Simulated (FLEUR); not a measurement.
# HfCo: which magnetic order is lowest, part 2 of 3

Wanted: the moments of HfCo and the energy of each order that was tried.

FLEUR MaX-R8.1; PW91; all-electron FLAPW, Dirac cores, scalar-relativistic bands.

So far. Step 2 (Run 1 (ferro +)): After 27 cycles the largest moment stands at 1.06 μB.

## 4. Run 3 (antiferro q=(0,0,1/2) +-)

An opposed order shows whether neighbours prefer unlike signs.

This order needs a doubled cell of 4 atoms. The mesh is halved along the doubled vector, so that both cells sample the same points. The k list default-1 (kpts.xml, not shown) is a Γ-centred 8×8×4 mesh.

inp.xml reads:

```
<?xml version="1.0" encoding="UTF-8" standalone="no"?>
<fleurInput fleurInputVersion="0.39">
   <comment>
      HfCo
   </comment>
   <calculationSetup>
      <cutoffs Kmax="3.6" Gmax="10.8" GmaxXC="10.8" numbands="0"/>
      <scfLoop itmax="90" minDistance="0.00002" maxIterBroyd="15" imix="Anderson" alpha="0.05" precondParam="0.5" spinf="2.0" sdNocoIR="T"/>
      <coreElectrons ctail="T" frcor="F" kcrel="0" coretail_lmax="0"/>
      <xcFunctional name="pw91" relativisticCorrections="F"/>
      <magnetism jspins="2"/>
      <soc l_soc="F" theta="0.0" phi="0.0" spav="F"/>
      <expertModes spex="0" secvar="F"/>
      <geometryOptimization l_f="F" forcealpha="1.0" forcemix="BFGS" epsdisp="0.00001" epsforce="0.00001"/>
      <ldaU l_linMix="F" mixParam="0.05" spinf="1.0"/>
   </calculationSetup>
   <cell>
      <bzIntegration valenceElectrons="86.0" mode="hist" fermiSmearingEnergy="0.00110248">
         <kPointListSelection listName="default-1"/>
         <xi:include xmlns:xi="http://www.w3.org/2001/XInclude" href="kpts.xml"> </xi:include>
      </bzIntegration>
      <xi:include xmlns:xi="http://www.w3.org/2001/XInclude" href="sym.xml"> </xi:include>
      <bulkLattice scale="1.0">
         <bravaisMatrix>
            <row-1>    5.9790934582343995     0.0000000000000000     0.0000000000000000</row-1>
            <row-2>    0.0000000000000000     5.9790934582343995     0.0000000000000000</row-2>
            <row-3>    0.0000000000000000     0.0000000000000000    11.9581869164687991</row-3>
         </bravaisMatrix>
      </bulkLattice>
   </cell>
   <atomSpecies>
      <species name="Hafnium (Hf)" element="Hf" atomicNumber="72">
         <mtSphere radius="2.52" gridPoints="833" logIncrement="0.016"/>
         <atomicCutoffs lmax="10" lnonsphr="8"/>
         <electronConfig flipSpins="F">
            <coreConfig>(1s1/2) (2s1/2) (2p1/2) (2p3/2) (3s1/2) (3p1/2) (3p3/2) (4s1/2) (3d3/2) (3d5/2) (4p1/2) (4p3/2) (4d3/2) (4d5/2)</coreConfig>
            <valenceConfig>(5s1/2) (5p1/2) (5p3/2) (6s1/2) (4f5/2) (4f7/2) (5d3/2) (5d5/2)</valenceConfig>
            <stateOccupation state="(5d3/2)" spinUp="0.400000" spinDown="0.400000"/>
            <stateOccupation state="(5d5/2)" spinUp="0.600000" spinDown="0.600000"/>
         </electronConfig>
         <energyParameters s="6" p="6" d="5" f="5"/>
         <lo type="SCLO" l="0" n="5" eDeriv="0"/>
         <lo type="SCLO" l="1" n="5" eDeriv="0"/>
         <lo type="SCLO" l="3" n="4" eDeriv="0"/>
      </species>
      <species name="Cobalt (Co2.000" element="Co" atomicNumber="27">
         <mtSphere radius="2.52" gridPoints="833" logIncrement="0.015"/>
         <atomicCutoffs lmax="10" lnonsphr="8"/>
         <electronConfig flipSpins="F">
            <coreConfig>(1s1/2) (2s1/2) (2p1/2) (2p3/2)</coreConfig>
            <valenceConfig>(3s1/2) (3p1/2) (3p3/2) (4s1/2) (3d3/2) (3d5/2)</valenceConfig>
            <stateOccupation state="(3d3/2)" spinUp="1.5" spinDown="1.3"/>
            <stateOccupation state="(3d5/2)" spinUp="3.0" spinDown="1.2"/>
         </electronConfig>
         <energyParameters s="4" p="4" d="3" f="4"/>
         <lo type="SCLO" l="0" n="3" eDeriv="0"/>
         <lo type="SCLO" l="1" n="3" eDeriv="0"/>
      </species>
      <species name="Cobalt (Co-2.000" element="Co" atomicNumber="27">
         <mtSphere radius="2.52" gridPoints="833" logIncrement="0.015"/>
         <atomicCutoffs lmax="10" lnonsphr="8"/>
         <electronConfig flipSpins="F">
            <coreConfig>(1s1/2) (2s1/2) (2p1/2) (2p3/2)</coreConfig>
            <valenceConfig>(3s1/2) (3p1/2) (3p3/2) (4s1/2) (3d3/2) (3d5/2)</valenceConfig>
            <stateOccupation state="(3d3/2)" spinUp="1.3" spinDown="1.5"/>
            <stateOccupation state="(3d5/2)" spinUp="1.2" spinDown="3.0"/>
         </electronConfig>
         <energyParameters s="4" p="4" d="3" f="4"/>
         <lo type="SCLO" l="0" n="3" eDeriv="0"/>
         <lo type="SCLO" l="1" n="3" eDeriv="0"/>
      </species>
   </atomSpecies>
   <atomGroups>
      <atomGroup species="Hafnium (Hf)">
         <relPos label="                   1">1.000/2.000 1.000/2.000 1.000/4.000</relPos>
         <relPos label="                   2">1.000/2.000 1.000/2.000 -1.000/4.000</relPos>
         <force calculate="T" relaxXYZ="TTT"/>
      </atomGroup>
      <atomGroup species="Cobalt (Co2.000">
         <relPos label="                   3">.0000000000 .0000000000 .0000000000</relPos>
         <force calculate="T" relaxXYZ="TTT"/>
      </atomGroup>
      <atomGroup species="Cobalt (Co-2.000">
         <relPos label="                   4">.0000000000 .0000000000 1.000/2.000</relPos>
         <force calculate="T" relaxXYZ="TTT"/>
      </atomGroup>
   </atomGroups>
   <output dos="F" band="F" slice="F">
      <bandDOS minEnergy="-.5*Htr" maxEnergy="0.5*Htr" sigma="0.015" storeEVData="T"/>
      <plotting iplot="0" polar="F">
         <plot TwoD="T" vec1="  1.0  0.0  0.0" vec2="  0.0  1.0  0.0" vec3="  0.0  0.0  1.0" zero="  0.0  0.0  0.0" file="plot"/>
      </plotting>
      <moessbauerParams electricFieldGradient="F" isomerShift="F" coreHyperfine="F" valenceHyperfine="F"/>
   </output>
</fleurInput>
```

crystal.txt reads:

```
HfCo
&input film=F cartesian=F /
3.16400000000  0.00000000000  0.00000000000
0.00000000000  3.16400000000  0.00000000000
0.00000000000  0.00000000000  6.32800000000
1.8897261246
1.0 1.0 1.0

4
72 0.50000000000  0.50000000000  0.25000000000
72 0.50000000000  0.50000000000  0.75000000000
27 0.00000000000  0.00000000000  0.00000000000 : 2.000
27 0.00000000000  0.00000000000  0.50000000000 : -2.000

&kpt div1=8 div2=8 div3=4 gamma=T /
```

Run with:

```bash
$ OMP_NUM_THREADS=1 inpgen -f crystal.txt > inpgen.log  # inp.xml is then edited as shown
$ OMP_NUM_THREADS=1 mpirun -n 4 fleur_MPI > fleur.log
```

Output:

```text
[banner, memory and clock lines left out]
Welcome to FLEUR        (www.flapw.de)
      MaX-Release 8.1          (www.max-centre.eu)

 ========== k-point set info ==========
 Selected k-point list: default-1
 k-point list type: mesh
 0 x 0 x 0
 Number of k points: 48

 [... set-up left out ...]
 Iteration:     1   Distance:      30.27397818 me/bohr^3
 Iteration:     2   Distance:      23.67582873 me/bohr^3
 Iteration:     3   Distance:      16.60297919 me/bohr^3
 Iteration:     4   Distance:      22.18426826 me/bohr^3
 Iteration:     5   Distance:       7.40234657 me/bohr^3
[...]
<sumOfEigenvalues value="   -20058.1141107276">
               <coreElectrons value="-20016.4586544052"/>
               <valenceElectrons value="-41.6554563224"/>
            </sumOfEigenvalues>
         [... left out ...]
            <freeEnergy value="-32986.5446734797"/>
            <extrapolationTo0K value="-32986.5443432223"/>
         </totalEnergy>
         <densityConvergence units="me/bohr^3">
            <chargeDensity spin="1" distance="0.0895853346"/>
            <chargeDensity spin="2" distance="0.0931956388"/>
            <overallChargeDensity distance="0.0397262764"/>
            <spinDensity distance="0.1784481479"/>
         </densityConvergence>
      </iteration>
```

The job ended after 3.7 min (4 MPI ranks of Arm Neoverse V2, shared host; peak memory 0.35 GiB).

The run stopped without converging, so none of its numbers is a property of the system.

After 90 cycles the density distance stands at 0.18 me/bohr³, above the threshold of 2e-05.

## 5. Run 4 (antiferro q=(1/2,1/2,1/2) +-)

An opposed order shows whether neighbours prefer unlike signs.

This order needs a doubled cell of 4 atoms. The mesh is halved along the doubled vector, so that both cells sample the same points. The k list default-1 (kpts.xml, not shown) is a Γ-centred 4×8×8 mesh.

Changes to inp.xml since step 4:

```diff
@@ -24,5 +24,5 @@
          <bravaisMatrix>
-            <row-1>    5.9790934582343995     0.0000000000000000     0.0000000000000000</row-1>
-            <row-2>    0.0000000000000000     5.9790934582343995     0.0000000000000000</row-2>
-            <row-3>    0.0000000000000000     0.0000000000000000    11.9581869164687991</row-3>
+            <row-1>   11.9581869164687991     0.0000000000000000     0.0000000000000000</row-1>
+            <row-2>    5.9790934582343995     5.9790934582343995     0.0000000000000000</row-2>
+            <row-3>    5.9790934582343995     0.0000000000000000     5.9790934582343995</row-3>
          </bravaisMatrix>
@@ -74,4 +74,4 @@
       <atomGroup species="Hafnium (Hf)">
-         <relPos label="                   1">1.000/2.000 1.000/2.000 1.000/4.000</relPos>
-         <relPos label="                   2">1.000/2.000 1.000/2.000 -1.000/4.000</relPos>
+         <relPos label="                   1">-1.000/4.000 1.000/2.000 1.000/2.000</relPos>
+         <relPos label="                   2">1.000/4.000 1.000/2.000 1.000/2.000</relPos>
          <force calculate="T" relaxXYZ="TTT"/>
@@ -83,3 +83,3 @@
       <atomGroup species="Cobalt (Co-2.000">
-         <relPos label="                   4">.0000000000 .0000000000 1.000/2.000</relPos>
+         <relPos label="                   4">1.000/2.000 .0000000000 .0000000000</relPos>
          <force calculate="T" relaxXYZ="TTT"/>
```

crystal.txt reads:

```
HfCo
&input film=F cartesian=F /
6.32800000000  0.00000000000  0.00000000000
3.16400000000  3.16400000000  0.00000000000
3.16400000000  0.00000000000  3.16400000000
1.8897261246
1.0 1.0 1.0

4
72 0.75000000000  0.50000000000  0.50000000000
72 0.25000000000  0.50000000000  0.50000000000
27 0.00000000000  0.00000000000  0.00000000000 : 2.000
27 0.50000000000  0.00000000000  0.00000000000 : -2.000

&kpt div1=4 div2=8 div3=8 gamma=T /
```

Output:

```text
[banner, memory and clock lines left out]
Welcome to FLEUR        (www.flapw.de)
      MaX-Release 8.1          (www.max-centre.eu)

 ========== k-point set info ==========
 Selected k-point list: default-1
 k-point list type: mesh
 0 x 0 x 0
 Number of k points: 40

 [... set-up left out ...]
 Iteration:     1   Distance:      29.18542741 me/bohr^3
 Iteration:     2   Distance:      23.66062925 me/bohr^3
 Iteration:     3   Distance:      16.57887527 me/bohr^3
 Iteration:     4   Distance:      26.18034157 me/bohr^3
 Iteration:     5   Distance:       8.46304352 me/bohr^3
[...]
<sumOfEigenvalues value="   -20058.0549925357">
               <coreElectrons value="-20016.4387109565"/>
               <valenceElectrons value="-41.6162815793"/>
            </sumOfEigenvalues>
         [... left out ...]
            <freeEnergy value="-32986.5458021491"/>
            <extrapolationTo0K value="-32986.5455255286"/>
         </totalEnergy>
         <densityConvergence units="me/bohr^3">
            <chargeDensity spin="1" distance="0.0000085438"/>
            <chargeDensity spin="2" distance="0.0000085469"/>
            <overallChargeDensity distance="0.0000118127"/>
            <spinDensity distance="0.0000123511"/>
         </densityConvergence>
      </iteration>
```

Elapsed: 82 s, on 4 MPI ranks; peak memory 0.34 GiB; 5.5 min of CPU time.

This step gave:

```yaml
free_energy: -897609.6387 eV
program_s_band_gap_on_this_mesh_in_a_metal_only_a_level_spacing: 3.76e-5 eV
magnetization: 0 μB
final_state: antiferromagnetic
largest_moment: 0.6651 μB
```

It lies 35.5 meV a seeded atom over the first start, and its largest moment is 0.665 μB against 1.06 μB.

## 6. Start 5: no spin polarisation

Without spin polarisation no moment can form, so the difference from the other runs is what forming moments gains.

The k list default-1 (kpts.xml, not shown) is a Γ-centred 8×8×8 mesh.

inp.xml reads:

```
<?xml version="1.0" encoding="UTF-8" standalone="no"?>
<fleurInput fleurInputVersion="0.39">
   <comment>
      HfCo
   </comment>
   <calculationSetup>
      <cutoffs Kmax="3.6" Gmax="10.8" GmaxXC="10.8" numbands="0"/>
      <scfLoop itmax="90" minDistance="0.00002" maxIterBroyd="15" imix="Anderson" alpha="0.05" precondParam="0.5" spinf="2.0" sdNocoIR="T"/>
      <coreElectrons ctail="T" frcor="F" kcrel="0" coretail_lmax="0"/>
      <xcFunctional name="pw91" relativisticCorrections="F"/>
      <magnetism jspins="1"/>
      <soc l_soc="F" theta="0.0" phi="0.0" spav="F"/>
      <expertModes spex="0" secvar="F"/>
      <geometryOptimization l_f="F" forcealpha="1.0" forcemix="BFGS" epsdisp="0.00001" epsforce="0.00001"/>
      <ldaU l_linMix="F" mixParam="0.05" spinf="1.0"/>
   </calculationSetup>
   <cell>
      <bzIntegration valenceElectrons="43.0" mode="hist" fermiSmearingEnergy="0.00110248">
         <kPointListSelection listName="default-1"/>
         <xi:include xmlns:xi="http://www.w3.org/2001/XInclude" href="kpts.xml"> </xi:include>
      </bzIntegration>
      <xi:include xmlns:xi="http://www.w3.org/2001/XInclude" href="sym.xml"> </xi:include>
      <bulkLattice scale="1.0">
         <bravaisMatrix>
            <row-1>    5.9790934582343995     0.0000000000000000     0.0000000000000000</row-1>
            <row-2>    0.0000000000000000     5.9790934582343995     0.0000000000000000</row-2>
            <row-3>    0.0000000000000000     0.0000000000000000     5.9790934582343995</row-3>
         </bravaisMatrix>
      </bulkLattice>
   </cell>
   <atomSpecies>
      <species name="Hafnium (Hf)" element="Hf" atomicNumber="72">
         <mtSphere radius="2.52" gridPoints="833" logIncrement="0.016"/>
         <atomicCutoffs lmax="10" lnonsphr="8"/>
         <electronConfig flipSpins="F">
            <coreConfig>(1s1/2) (2s1/2) (2p1/2) (2p3/2) (3s1/2) (3p1/2) (3p3/2) (4s1/2) (3d3/2) (3d5/2) (4p1/2) (4p3/2) (4d3/2) (4d5/2)</coreConfig>
            <valenceConfig>(5s1/2) (5p1/2) (5p3/2) (6s1/2) (4f5/2) (4f7/2) (5d3/2) (5d5/2)</valenceConfig>
            <stateOccupation state="(5d3/2)" spinUp="0.400000" spinDown="0.400000"/>
            <stateOccupation state="(5d5/2)" spinUp="0.600000" spinDown="0.600000"/>
         </electronConfig>
         <energyParameters s="6" p="6" d="5" f="5"/>
         <lo type="SCLO" l="0" n="5" eDeriv="0"/>
         <lo type="SCLO" l="1" n="5" eDeriv="0"/>
         <lo type="SCLO" l="3" n="4" eDeriv="0"/>
      </species>
      <species name="Cobalt (Co)" element="Co" atomicNumber="27">
         <mtSphere radius="2.52" gridPoints="833" logIncrement="0.015"/>
         <atomicCutoffs lmax="10" lnonsphr="8"/>
         <electronConfig flipSpins="F">
            <coreConfig>(1s1/2) (2s1/2) (2p1/2) (2p3/2)</coreConfig>
            <valenceConfig>(3s1/2) (3p1/2) (3p3/2) (4s1/2) (3d3/2) (3d5/2)</valenceConfig>
            <stateOccupation state="(3d3/2)" spinUp="1.400000" spinDown="1.400000"/>
            <stateOccupation state="(3d5/2)" spinUp="2.100000" spinDown="2.100000"/>
         </electronConfig>
         <energyParameters s="4" p="4" d="3" f="4"/>
         <lo type="SCLO" l="0" n="3" eDeriv="0"/>
         <lo type="SCLO" l="1" n="3" eDeriv="0"/>
      </species>
   </atomSpecies>
   <atomGroups>
      <atomGroup species="Hafnium (Hf)">
         <relPos label="                   1">1.000/2.000 1.000/2.000 1.000/2.000</relPos>
         <force calculate="T" relaxXYZ="TTT"/>
      </atomGroup>
      <atomGroup species="Cobalt (Co)">
         <relPos label="                   2">.0000000000 .0000000000 .0000000000</relPos>
         <force calculate="T" relaxXYZ="TTT"/>
      </atomGroup>
   </atomGroups>
   <output dos="F" band="F" slice="F">
      <bandDOS minEnergy="-.5*Htr" maxEnergy="0.5*Htr" sigma="0.015" storeEVData="T"/>
      <plotting iplot="0" polar="F">
         <plot TwoD="T" vec1="  1.0  0.0  0.0" vec2="  0.0  1.0  0.0" vec3="  0.0  0.0  1.0" zero="  0.0  0.0  0.0" file="plot"/>
      </plotting>
      <moessbauerParams electricFieldGradient="F" isomerShift="F" coreHyperfine="F" valenceHyperfine="F"/>
   </output>
</fleurInput>
```

crystal.txt reads:

```
HfCo
&input film=F cartesian=F /
3.16400000000  0.00000000000  0.00000000000
0.00000000000  3.16400000000  0.00000000000
0.00000000000  0.00000000000  3.16400000000
1.8897261246
1.0 1.0 1.0

2
72 0.50000000000  0.50000000000  0.50000000000
27 0.00000000000  0.00000000000  0.00000000000

&kpt div1=8 div2=8 div3=8 gamma=T /
```

Output:

```text
[banner, memory and clock lines left out]
Welcome to FLEUR        (www.flapw.de)
      MaX-Release 8.1          (www.max-centre.eu)

 ========== k-point set info ==========
 Selected k-point list: default-1
 k-point list type: mesh
 0 x 0 x 0
 Number of k points: 36

 [... set-up left out ...]
 Iteration:     1   Distance:      31.56981860 me/bohr^3
 Iteration:     2   Distance:      17.72768989 me/bohr^3
 Iteration:     3   Distance:      11.61674861 me/bohr^3
 Iteration:     4   Distance:      24.58888848 me/bohr^3
 Iteration:     5   Distance:       4.48827614 me/bohr^3
[...]
<FermiEnergy value="0.4095637574" units="Htr"/>
         [... left out ...]
         <totalEnergy value="   -16493.2724942546" units="Htr">
            <sumOfEigenvalues value="   -10029.0944876062">
               <coreElectrons value="-10008.2841943055"/>
               <valenceElectrons value="-20.8102933007"/>
            </sumOfEigenvalues>
         [... left out ...]
            <freeEnergy value="-16493.2728174040"/>
            <extrapolationTo0K value="-16493.2726558293"/>
         </totalEnergy>
         <densityConvergence units="me/bohr^3">
            <chargeDensity spin="1" distance="0.0000154353"/>
         </densityConvergence>
      </iteration>
```

The job ended after 10 s (4 MPI ranks; peak memory 0.21 GiB).

This step gave:

| Quantity | Value |
| --- | --- |
| free energy | -448804.8171 eV |
| program's band gap on this mesh (in a metal only a level spacing) | 0.03550 eV |
| final state | non-magnetic (no spin polarisation) |

It lies 37.8 meV a seeded atom over the first start.

[end of part 2 of 3]

[Logs and program files are shortened in this print: banners, set-up blocks, solver, clock and traceback lines can be left out without a mark of their own.]

[Logs are printed without paths, hosts, clocks, repeated set-up lines and the standing remarks that a program may print on its own settings, such as how far it seeks lower states.]

[Hosts, paths, dates, database ids (printed as entryN), source tags and the programs' standing remarks are cut or masked in the printed files.]

[Where a cell is said to come from a database of computed structures, the database is the Materials Project.]
